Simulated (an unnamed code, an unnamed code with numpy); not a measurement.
# BN: the band gap under zero-point and thermal motion, part 2 of 3

Wanted: the zero-point renormalisation and temperature dependence of the gap of BN.

unnamed code; DFT LDA, scalar-relativistic, plane waves, PAW.

So far, gap on the ground-state mesh (eV): step 2 (the cell as tabulated) 4.35; step 3 (curvature at the band edges) 4.35; step 6 (frozen phonon, amplitude 0.12864 amu½ Å) 3.88; step 9 (phonons) 4.35.

## Step 10: The crystal at rest, 54 atoms

System of this step: BN. The cell holds 54 atoms: 27 B and 27 N. Cell: a = 7.692 Å, b = 7.692 Å, c = 7.692 Å, α = 60.0°, β = 60.0°, γ = 60.0°. It derives from BN, repeated 3×3×3.

input.yaml reads:

```yaml
crystal:
  lattice:
    - [0.0, 5.439003, 5.439003]
    - [5.439003, 0.0, 5.439003]
    - [5.439003, 5.439003, 0.0]
  atoms:
    - { symbol: B, position: [0.0, 0.0, 0.0] }
    - { symbol: B, position: [0.3333333333, 0.0, 0.0] }
    - { symbol: B, position: [0.6666666667, 0.0, 0.0] }
    - { symbol: B, position: [0.0, 0.3333333333, 0.0] }
    - { symbol: B, position: [0.3333333333, 0.3333333333, 0.0] }
    - { symbol: B, position: [0.6666666667, 0.3333333333, 0.0] }
    - { symbol: B, position: [0.0, 0.6666666667, 0.0] }
    - { symbol: B, position: [0.3333333333, 0.6666666667, 0.0] }
[... 15 atom lines left out ...]
    - { symbol: B, position: [0.6666666667, 0.3333333333, 0.6666666667] }
    - { symbol: B, position: [0.0, 0.6666666667, 0.6666666667] }
    - { symbol: B, position: [0.3333333333, 0.6666666667, 0.6666666667] }
    - { symbol: B, position: [0.6666666667, 0.6666666667, 0.6666666667] }
    - { symbol: "N", position: [0.0833333333, 0.0833333333, 0.0833333333] }
    - { symbol: "N", position: [0.4166666667, 0.0833333333, 0.0833333333] }
    - { symbol: "N", position: [0.75, 0.0833333333, 0.0833333333] }
    - { symbol: "N", position: [0.0833333333, 0.4166666667, 0.0833333333] }
    - { symbol: "N", position: [0.4166666667, 0.4166666667, 0.0833333333] }
    - { symbol: "N", position: [0.75, 0.4166666667, 0.0833333333] }
    - { symbol: "N", position: [0.0833333333, 0.75, 0.0833333333] }
    - { symbol: "N", position: [0.4166666667, 0.75, 0.0833333333] }
    - { symbol: "N", position: [0.75, 0.75, 0.0833333333] }
    - { symbol: "N", position: [0.0833333333, 0.0833333333, 0.4166666667] }
    - { symbol: "N", position: [0.4166666667, 0.0833333333, 0.4166666667] }
    - { symbol: "N", position: [0.75, 0.0833333333, 0.4166666667] }
    - { symbol: "N", position: [0.0833333333, 0.4166666667, 0.4166666667] }
    - { symbol: "N", position: [0.4166666667, 0.4166666667, 0.4166666667] }
    - { symbol: "N", position: [0.75, 0.4166666667, 0.4166666667] }
    - { symbol: "N", position: [0.0833333333, 0.75, 0.4166666667] }
    - { symbol: "N", position: [0.4166666667, 0.75, 0.4166666667] }
    - { symbol: "N", position: [0.75, 0.75, 0.4166666667] }
    - { symbol: "N", position: [0.0833333333, 0.0833333333, 0.75] }
    - { symbol: "N", position: [0.4166666667, 0.0833333333, 0.75] }
    - { symbol: "N", position: [0.75, 0.0833333333, 0.75] }
    - { symbol: "N", position: [0.0833333333, 0.4166666667, 0.75] }
    - { symbol: "N", position: [0.4166666667, 0.4166666667, 0.75] }
    - { symbol: "N", position: [0.75, 0.4166666667, 0.75] }
    - { symbol: "N", position: [0.0833333333, 0.75, 0.75] }
    - { symbol: "N", position: [0.4166666667, 0.75, 0.75] }
    - { symbol: "N", position: [0.75, 0.75, 0.75] }
kpoints:
  mp_grid: { grid: [2, 2, 2] }
hamiltonian:
  xc: lda
scf:
  occupations: { method: gaussian, width: 0.01 }
  n_extra_bands: 13
output:
  stress: true
  eigenvalues: true
  eigenstates:
    kpoints: [[0.0, 0.0, 0.0], [0.0, 0.5, 0.5], [0.5, 0.0, 0.5], [0.5, 0.5, 0.0]]
```

Started as:

```bash
$ dft run input.yaml --threads 8 --pin off --max-ram 16384MiB --backend cpu --events-out ev --progress --plain --runs-dir out
```

Run time: 6.2 s. Hardware: 8 threads of Intel Xeon at 2.70GHz, shared host; peak memory 1.3 GiB; 38 s of CPU time.

This step gave:

- free energy: -14214.0014 eV
- pressure: -14.15 GPa
- energy per atom: -263.2222 eV

The run ends at a pressure of -14.15 GPa.

## Step 11: Displaced supercell, sign 1

All modes are displaced at once by their r.m.s. amplitudes at 0 K with random signs.

input.yaml reads:

```yaml
crystal:
  lattice:
    - [0.0, 5.439003, 5.439003]
    - [5.439003, 0.0, 5.439003]
    - [5.439003, 5.439003, 0.0]
  atoms:
    - { symbol: B, position: [0.0036685289, -0.0022493381, 0.0003325906] }
    - { symbol: B, position: [0.3231645617, 0.0030337812, -0.0075149663] }
    - { symbol: B, position: [0.6629804897, 0.0049787065, 0.004680869] }
    - { symbol: B, position: [0.0054181173, 0.3381292579, -0.0052959086] }
    - { symbol: B, position: [0.3342742508, 0.3277445816, 0.0090982801] }
    - { symbol: B, position: [0.6611915719, 0.3304785153, 0.0029070855] }
    - { symbol: B, position: [0.0104709536, 0.666576947, -0.0004590756] }
    - { symbol: B, position: [0.3411101467, 0.6503579113, -0.0008802946] }
[... 15 atom lines left out ...]
    - { symbol: B, position: [0.6721673329, 0.3403711927, 0.6508528492] }
    - { symbol: B, position: [-0.0020809691, 0.6673990656, 0.6617582347] }
    - { symbol: B, position: [0.3225001899, 0.6714602527, 0.6613018945] }
    - { symbol: B, position: [0.6691172726, 0.6592461297, 0.6743737103] }
    - { symbol: "N", position: [0.0713007197, 0.0842131033, 0.0950420377] }
    - { symbol: "N", position: [0.4076629454, 0.0796386559, 0.0863250701] }
    - { symbol: "N", position: [0.7493802621, 0.0801427571, 0.0821082095] }
    - { symbol: "N", position: [0.0779993579, 0.4208876617, 0.0850785143] }
    - { symbol: "N", position: [0.4170502454, 0.4122370787, 0.0889953915] }
    - { symbol: "N", position: [0.7494560097, 0.4202363656, 0.0841217929] }
    - { symbol: "N", position: [0.0857476794, 0.7405638772, 0.0845114106] }
    - { symbol: "N", position: [0.4121542122, 0.7564784814, 0.0864377699] }
    - { symbol: "N", position: [0.7530319132, 0.7471456386, 0.0820543604] }
    - { symbol: "N", position: [0.091632246, 0.0938304178, 0.4138145408] }
    - { symbol: "N", position: [0.4179356879, 0.0834690798, 0.4262949043] }
    - { symbol: "N", position: [0.7523135314, 0.0939291083, 0.4149281529] }
    - { symbol: "N", position: [0.0766815767, 0.4094127454, 0.4233678879] }
    - { symbol: "N", position: [0.4168253209, 0.4149264093, 0.4071516783] }
    - { symbol: "N", position: [0.7551827055, 0.4231602761, 0.405114876] }
    - { symbol: "N", position: [0.0851676635, 0.7493869309, 0.404204411] }
    - { symbol: "N", position: [0.4115232641, 0.7514579178, 0.4121417519] }
    - { symbol: "N", position: [0.7348863749, 0.7523446173, 0.4216731083] }
    - { symbol: "N", position: [0.0847034354, 0.078565901, 0.7581918425] }
    - { symbol: "N", position: [0.4162764555, 0.0856960666, 0.7498028649] }
    - { symbol: "N", position: [0.7478947578, 0.0861151096, 0.7539663764] }
    - { symbol: "N", position: [0.083424487, 0.418760399, 0.7458862717] }
    - { symbol: "N", position: [0.4201921774, 0.4185723936, 0.7482000365] }
    - { symbol: "N", position: [0.744840094, 0.4163936595, 0.7602286075] }
    - { symbol: "N", position: [0.0813575063, 0.7476289127, 0.7447515576] }
    - { symbol: "N", position: [0.4184657881, 0.7460612174, 0.7498703383] }
    - { symbol: "N", position: [0.7562090178, 0.7405803566, 0.7453594094] }
kpoints:
  mp_grid: { grid: [2, 2, 2] }
hamiltonian:
  xc: lda
scf:
  occupations: { method: gaussian, width: 0.01 }
  n_extra_bands: 13
output:
  stress: true
  eigenvalues: true
  eigenstates:
    kpoints: [[0.0, 0.0, 0.0], [0.0, 0.5, 0.5], [0.5, 0.0, 0.5], [0.5, 0.5, 0.0]]
```

It took 10 s on 8 threads; peak memory 1.9 GiB; 65 s of CPU time.

Numbers from this step:

| Property | Result |
| --- | --- |
| free energy | -14209.8665 eV |
| pressure | -11.22 GPa |
| energy per atom | -263.1457 eV |

From the run's Fermi level; bands 1 to 108 are filled. Levels at the listed points:

| k1 | k2 | k3 | band 106 (eV) | band 107 (eV) | band 108 (eV) | band 109 (eV) | band 110 (eV) | band 111 (eV) |
| --- | --- | --- | --- | --- | --- | --- | --- | --- |
| 0 | 0 | 0 | -2.219 | -2.156 | -1.956 | 2.82 | 2.976 | 3.133 |
| 0 | 0.5 | 0.5 | -2.982 | -2.916 | -2.822 | 2.016 | 4.67 | 4.92 |
| 0.5 | 0 | 0.5 | -3 | -2.949 | -2.698 | 1.956 | 4.782 | 4.91 |
| 0.5 | 0.5 | 0 | -3.074 | -2.937 | -2.682 | 1.977 | 4.857 | 4.96 |

The run ends at a pressure of -11.22 GPa.

## Step 12: Displaced supercell, sign -1

The mirror configuration, which cancels the odd orders.

input.yaml reads:

```yaml
crystal:
  lattice:
    - [0.0, 5.439003, 5.439003]
    - [5.439003, 0.0, 5.439003]
    - [5.439003, 5.439003, 0.0]
  atoms:
    - { symbol: B, position: [-0.0036685289, 0.0022493381, -0.0003325906] }
    - { symbol: B, position: [0.343502105, -0.0030337812, 0.0075149663] }
    - { symbol: B, position: [0.6703528436, -0.0049787065, -0.004680869] }
    - { symbol: B, position: [-0.0054181173, 0.3285374088, 0.0052959086] }
    - { symbol: B, position: [0.3323924158, 0.3389220851, -0.0090982801] }
    - { symbol: B, position: [0.6721417614, 0.3361881514, -0.0029070855] }
    - { symbol: B, position: [-0.0104709536, 0.6667563864, 0.0004590756] }
    - { symbol: B, position: [0.3255565199, 0.6829754221, 0.0008802946] }
[... 15 atom lines left out ...]
    - { symbol: B, position: [0.6611660005, 0.326295474, 0.6824804841] }
    - { symbol: B, position: [0.0020809691, 0.6659342677, 0.6715750986] }
    - { symbol: B, position: [0.3441664768, 0.6618730806, 0.6720314388] }
    - { symbol: B, position: [0.6642160607, 0.6740872036, 0.6589596231] }
    - { symbol: "N", position: [0.095365947, 0.0824535633, 0.071624629] }
    - { symbol: "N", position: [0.4256703879, 0.0870280108, 0.0803415966] }
    - { symbol: "N", position: [0.7506197379, 0.0865239096, 0.0845584572] }
    - { symbol: "N", position: [0.0886673088, 0.4124456716, 0.0815881524] }
    - { symbol: "N", position: [0.4162830879, 0.4210962547, 0.0776712751] }
    - { symbol: "N", position: [0.7505439903, 0.4130969678, 0.0825448738] }
    - { symbol: "N", position: [0.0809189873, 0.7594361228, 0.0821552561] }
    - { symbol: "N", position: [0.4211791212, 0.7435215186, 0.0802288968] }
    - { symbol: "N", position: [0.7469680868, 0.7528543614, 0.0846123063] }
    - { symbol: "N", position: [0.0750344207, 0.0728362488, 0.4195187925] }
    - { symbol: "N", position: [0.4153976454, 0.0831975869, 0.4070384291] }
    - { symbol: "N", position: [0.7476864686, 0.0727375584, 0.4184051804] }
    - { symbol: "N", position: [0.08998509, 0.423920588, 0.4099654454] }
    - { symbol: "N", position: [0.4165080124, 0.418406924, 0.426181655] }
    - { symbol: "N", position: [0.7448172945, 0.4101730572, 0.4282184573] }
    - { symbol: "N", position: [0.0814990032, 0.7506130691, 0.4291289223] }
    - { symbol: "N", position: [0.4218100692, 0.7485420822, 0.4211915814] }
    - { symbol: "N", position: [0.7651136251, 0.7476553827, 0.4116602251] }
    - { symbol: "N", position: [0.0819632313, 0.0881007656, 0.7418081575] }
    - { symbol: "N", position: [0.4170568779, 0.0809706001, 0.7501971351] }
    - { symbol: "N", position: [0.7521052422, 0.0805515571, 0.7460336236] }
    - { symbol: "N", position: [0.0832421796, 0.4145729343, 0.7541137283] }
    - { symbol: "N", position: [0.4131411559, 0.4147609397, 0.7517999635] }
    - { symbol: "N", position: [0.755159906, 0.4169396738, 0.7397713925] }
    - { symbol: "N", position: [0.0853091604, 0.7523710873, 0.7552484424] }
    - { symbol: "N", position: [0.4148675452, 0.7539387826, 0.7501296617] }
    - { symbol: "N", position: [0.7437909822, 0.7594196434, 0.7546405906] }
kpoints:
  mp_grid: { grid: [2, 2, 2] }
hamiltonian:
  xc: lda
scf:
  occupations: { method: gaussian, width: 0.01 }
  n_extra_bands: 13
output:
  stress: true
  eigenvalues: true
  eigenstates:
    kpoints: [[0.0, 0.0, 0.0], [0.0, 0.5, 0.5], [0.5, 0.0, 0.5], [0.5, 0.5, 0.0]]
```

Wall time 10 s (8 threads); peak memory 1.9 GiB; 66 s of CPU time.

Numbers from this step:

```yaml
free_energy: -14209.8310 eV
pressure: -11.20 GPa
energy_per_atom: -263.1450 eV
```

The run ends at a pressure of -11.20 GPa.

## Step 13: The gap's renormalisation

Each thermal configuration displaces all atoms of the supercell along all modes at once, with r.m.s. amplitudes and random signs, and is paired with its mirror image. A pair's edges are averaged and taken against the cell at rest. The pairs give the spread. Only the first pair of displaced runs is shown.

This step: DFT LDA, scalar-relativistic, plane waves, PAW (unnamed code with numpy post-processing).

This step gave:

| Item | Value |
| --- | --- |
| gap at rest | 4.347 eV |
| modes left out | 0 |
| atoms | 54 |
| zero point renormalisation | -237.2 meV |
| Fröhlich term left out | -140.5 meV at 0 K: isotropic Froehlich term of the waves longer than the supercell, not in the shifts above |

Fixed cell; edges from the mean electrostatic potential; means over the degenerate sets; no Froehlich term for waves longer than the supercell. Renormalisation, by row:

| T (K) | pairs of lines | gap shift (meV) | standard error (meV) | valence edge (meV) | conduction edge (meV) | potential energy (meV/atom) | harmonic value (meV/atom) | pressure change (GPa) |
| --- | --- | --- | --- | --- | --- | --- | --- | --- |
| 0 | 4 | -237.2 | 7.1 | 114.3 | -123 | 76.96 | 76.69 | 3.03 |
| 300 | 4 | -242.6 | 7.4 | 116.3 | -126.3 | 80.64 | 80.38 | 3.11 |
| 600 | 4 | -288.4 | 9.2 | 136.1 | -152.3 | 101.7 | 101.4 | 3.8 |

Electron-phonon part at fixed cell. Table of gap by temperature:

| temperature (K) | gap (eV) |
| --- | --- |
| 0 | 4.11 |
| 300 | 4.10 |
| 600 | 4.06 |

## Step 14: Another volume, V/V0 0.985

A slightly different volume, for the modes' and the gap's change with it.

This step: DFT LDA, scalar-relativistic, plane waves, PAW (unnamed code).

System of this step: BN. It takes space group F-43m (No. 216, cubic). The conventional cell has a = 3.608 Å, b = 3.608 Å, c = 3.608 Å, α = 90.00°, β = 90.00°, γ = 90.00°. Nearest to B lie 4 N at 1.56 Å. Nearest to N lie 4 B at 1.56 Å. Farther neighbours and most contacts between anions are not listed.

input.yaml reads:

```yaml
crystal:
  lattice:
    - [0.0, 1.8038902884, 1.8038902884]
    - [1.8038902884, 0.0, 1.8038902884]
    - [1.8038902884, 1.8038902884, 0.0]
  atoms:
    - { symbol: B, position: [0.0, 0.0, 0.0] }
    - { symbol: "N", position: [0.25, 0.25, 0.25] }
kpoints:
  mp_grid: { grid: [12, 12, 12] }
hamiltonian:
  xc: lda
scf:
  occupations: { method: fixed }
output:
  forces: true
  stress: true
  eigenvalues: true
  write_density: true
  write_potential: true
  elf: true
  volumetric_format: npy
```

The job ended after 0.59 s (8 threads; peak memory 0.3 GiB; 1.9 s of CPU time).

Numbers from this step:

```yaml
free_energy: -526.4613 eV
pressure: -8.778 GPa
energy_per_atom: -263.2306 eV
volume_per_atom: 5.870 Å³/atom
gap_on_the_ground_state_mesh: 4.368 eV
direct_gap_on_the_ground_state_mesh: 8.725 eV
```

Valence density in the ac plane of a cell with a along [110], b along [-110] and c along [001] of the cube at fractional y = 0.000, with atoms of B and N within 0.2 Å of it. It is the smooth field of the valence electrons, not physical close to the nuclei.

Ten even steps from '0' (0.1 e/Å³) to '9' (3.5 e/Å³), each cell a mean:
```
12344321234432
13799411379941
01698300169830
00243100024310
00010000001000
00000000000000
00000000000000
11000011100001
01101110110111
```
Columns run along a (5.1 Å), rows up along c (3.6 Å), edges of the conventional cell, whose origin can differ from the input's. Atoms in or near the plane, at fractional coordinates: B at (0.50, 0.00), B at (0.00, 0.00), N at (0.75, 0.75), N at (0.25, 0.75).

Electrostatic potential energy in the ac plane of a cell with a along [110], b along [-110] and c along [001] of the cube at fractional y = 0.000, with atoms of B and N within 0.2 Å of it. With pseudopotentials it is smooth inside the atoms' cores, unlike the true potential.

Ten even steps from '0' (-51 eV) to '9' (14 eV), each cell a mean:
```
15766621576662
77401677740167
98301799830179
99756999975699
99999999999999
99999999999999
99999999999999
47999854799985
03899610389961
```
Columns run along a (5.1 Å; values clipped at the 3rd and 97th percentile), rows up along c (3.6 Å), edges of the conventional cell, whose origin can differ from the input's. Atoms in or near the plane, at fractional coordinates: B at (0.50, 0.00), B at (0.00, 0.00), N at (0.75, 0.75), N at (0.25, 0.75).

ELF in the ac plane of a cell with a along [110], b along [-110] and c along [001] of the cube at fractional y = 0.000, with atoms of B and N within 0.2 Å of it. It is the smooth field of the valence electrons, not physical close to the nuclei.

Ten even steps from '_' (0.03) to '@' (0.86), each cell a mean:
```
..%%@@%%@@@@==..%%@@%%@@@@==
==@@%%==**@@##==@@%%==**@@##
::**##--++%%==::**##--++%%==
__--##%%%%++..__--##%%%%++..
____--++==..______--++==..__
____________________________
--..______..::--..______..::
--::..__..::----::..__..::--
__--++++++==____--++++++==__
```
Columns run along a (5.1 Å), rows up along c (3.6 Å), edges of the conventional cell, whose origin can differ from the input's. Atoms in or near the plane, at fractional coordinates: B at (0.50, 0.00), B at (0.00, 0.00), N at (0.75, 0.75), N at (0.25, 0.75).

## Step 15: Band edges at this volume, V/V0 0.985

input.yaml, the sections that differ from step 14:

```yaml
scf:
  occupations: { method: gaussian, width: 0.01 }
  n_extra_bands: 8
output:
  eigenvalues: true
  eigenstates: { kpoints: [[0.0, 0.0, 0.0], [0.0, 0.5, 0.5]] }
checkpoint:
  read: start.run
  write: ck
  compress: false
  write_wavefunctions: false
  write_every: 100000
# crystal, kpoints, hamiltonian: as in step 14
```

Run time: 0.6 s. Hardware: 8 threads; peak memory 0.3 GiB; 2 s of CPU time.

From the run's Fermi level; bands 1 to 4 are filled. Levels at the listed points:

```
k1   k2   k3  band 2 (eV)  band 3 (eV)  band 4 (eV)  band 5 (eV)  band 6 (eV)  band 7 (eV)
 0    0    0       -2.184       -2.184       -2.184        6.541        6.541        6.541
 0  0.5  0.5        -11.1       -7.138       -7.138        2.184         7.02         15.6
```

(Continued in part 3 of 3.)

[Launcher and loader lines and one remark on files are left out of these logs.]

[Logs are printed without paths, hosts, clocks, repeated set-up lines and the standing remarks that a program may print on its own settings, such as how far it seeks lower states.]

[Hosts, paths, dates, database ids (printed as entryN), source tags and the programs' standing remarks are cut or masked in the printed files.]
